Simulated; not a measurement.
**BaF2 (Frankdicksonite, Fm-3m): the cell at rest**

Aim: bring BaF2 (Frankdicksonite, Fm-3m) to small forces and stress, as phonons need.

Program: an electronic-structure code. Level of theory: DFT LDA, scalar-relativistic, plane waves, PAW. Results are calculated unless marked as measured.

Most raw output is cut from this account.

### Step 1. Set-up

Symmetry: Fm-3m, No. 225, cubic system. Conventional cell: a = 6.200 Å, b = 6.200 Å, c = 6.200 Å, α = 90.00°, β = 90.00°, γ = 90.00°. Nearest to Ba lie 8 F at 2.68 Å. F has 4 Ba at 2.68 Å nearest. Farther neighbours and most contacts between anions are not listed.

### Step 2. A coarse first look

A quick single point on a coarse mesh tells whether the cell has a gap and how far it is from rest, which sets the k mesh and smearing that follow.

The input, input.yaml:

```yaml
crystal:
  lattice:
    - [0.0, 3.10005, 3.10005]
    - [3.10005, 0.0, 3.10005]
    - [3.10005, 3.10005, 0.0]
  atoms:
    - { symbol: Ba, position: [0.0, 0.0, 0.0] }
    - { symbol: F, position: [0.25, 0.25, 0.25] }
    - { symbol: F, position: [0.75, 0.75, 0.75] }
kpoints:
  mp_grid: { grid: [6, 6, 6] }
hamiltonian:
  xc: lda
scf:
  occupations: { method: gaussian, width: 0.1 }
output:
  forces: true
  stress: true
  eigenvalues: true
```

Command:

```
$ dft run input.yaml --threads 4 --pin off --max-ram 7168MiB --backend cpu --events-out ev --progress --plain --runs-dir out
```

Wall time 0.71 s (4 threads of Arm Neoverse N1, shared host); peak memory 0.3 GiB.

Numbers from this step:

| Item | Value |
| --- | --- |
| pressure | -4.570 GPa |
| gap on the k-mesh | 6.477 eV |
| volume per atom | 19.86 Å³ |
| direct gap on mesh | 6.558 eV |

The coarse mesh shows a gap of 6.48 eV and a pressure of -4.6 GPa.

### Step 3. Relaxation

Harmonic phonons are second derivatives at a point where the forces vanish, and they are wanted at zero stress, so atoms and cell are relaxed first.

input.yaml, as its differences from that of step 2:

```diff
@@ -14,3 +14,3 @@
 scf:
-  occupations: { method: gaussian, width: 0.1 }
+  occupations: { method: gaussian, width: 0.02 }
 output:
@@ -19 +19,6 @@
   eigenvalues: true
+relax:
+  adjacent_minimum: "off"
+  f_tol: 0.005
+  max_steps: 80
+  cell: { stress_tol: 0.05 }
```

The job ended after 4.9 s (4 threads; peak memory 0.32 GiB; 15 s of CPU time).

The steps of the relaxation:

```tsv
step	energy less that of the first step (eV)	largest force component (eV/Å)	pressure (GPa)	volume (Å³)
1	0.0000	0.0000	-4.57	59.58
2	-0.0086	0.0000	6.91	51.29
3	-0.0739	0.0000	-0.63	55.98
4	-0.0769	0.0000	0.07	55.45
5	-0.0767	0.0000	0.00	55.50
6*	-0.0667	0.0000	-0.37	55.50
7	-0.0681	0.0000	0.01	55.22
8*	-0.0671	0.0000	-0.02	55.22
```

Relaxation steps marked * repeat the geometry before them on a plane-wave basis chosen anew for their cell, so energy and pressure can jump there. Relaxation step 2 was tried and not accepted.

The run keeps the 48 symmetry operations that it works with, so distortions that break them were not tested.

```tsv
conventional cell, symmetrised	before	after	change
a (Å)	6.200	6.045	-2.5 %
b (Å)	6.200	6.045	-2.5 %
c (Å)	6.200	6.045	-2.5 %
volume (Å³/atom)	19.86	18.41	-7.3 %
```

The relaxed structure:

```xyz
3
Lattice="0.0000 3.0225 3.0225 3.0225 0.0000 3.0225 3.0225 3.0225 0.0000" Properties=species:S:1:pos:R:3 pbc="T T T"
Ba    0.0000    0.0000    0.0000
F     1.5112    1.5112    1.5112
F     4.5337    4.5337    4.5337
```

This step gave:

| Item | Value |
| --- | --- |
| pressure | -0.01562 GPa |
| gap on the k-mesh | 6.805 eV |
| volume per atom | 18.41 Å³ |
| direct gap on mesh | 6.930 eV |

In this step the volume went from 19.86 to 18.41 Å³/atom.

### Step 4. Relaxing to small forces for the phonons

Phonons need a cell at rest on their own settings, so the relaxation is repeated with tight tolerances on forces and stress on the k mesh and occupations of the first response run.

The input, input.yaml:

```yaml
crystal:
  lattice:
    - [0.0, 3.0224570558, 3.0224570558]
    - [3.0224570558, 0.0, 3.0224570558]
    - [3.0224570558, 3.0224570558, 0.0]
  atoms:
    - { symbol: Ba, position: [0.0, 0.0, 0.0] }
    - { symbol: F, position: [0.25, 0.25, 0.25] }
    - { symbol: F, position: [0.75, 0.75, 0.75] }
kpoints:
  mp_grid: { grid: [8, 8, 8] }
hamiltonian:
  xc: lda
scf:
  occupations: { method: fixed }
output:
  forces: true
  stress: true
  eigenvalues: true
relax:
  adjacent_minimum: "off"
  f_tol: 0.001
  max_steps: 60
  cell: { stress_tol: 0.01 }
```

Wall time 3.5 s (4 threads); peak memory 0.33 GiB.

Little changed from the start: no atom moved by 0.005 Å and no cell edge by 0.1 %.

Numbers from this step:

| Quantity | Value |
| --- | --- |
| pressure | -0.001549 GPa |
| gap on the k-mesh | 6.766 eV |
| volume per atom | 18.40 Å³ |
| direct gap on mesh | 6.932 eV |

The forces vanish by symmetry and the pressure is -0.002 GPa, within the tolerances set. The cell now holds 18.40 Å³/atom.

### Step 5. Outcome

```
space group after relaxation (within 0.01 Å) : Fm-3m
lattice constant a                           : 6.044 Å
lattice constant b                           : 6.044 Å
lattice constant c                           : 6.044 Å
volume per atom                              : 18.4 Å³
gap on the k-mesh                            : 6.77 eV
```

**Reading.** The forces vanish by symmetry and the pressure is -0.002 GPa, within the tolerances set. The cell now holds 18.40 Å³/atom. The relaxation keeps the symmetry of its start, so it says nothing on stability against lower symmetry. Spin-orbit coupling is left out, which can matter for the heavy elements here.

[Logs are printed without paths, hosts, clocks, repeated set-up lines and the standing remarks that a program may print on its own settings, such as how far it seeks lower states.]

[Hosts, paths, dates, database ids (printed as entryN), source tags and the programs' standing remarks are cut or masked in the printed files.]
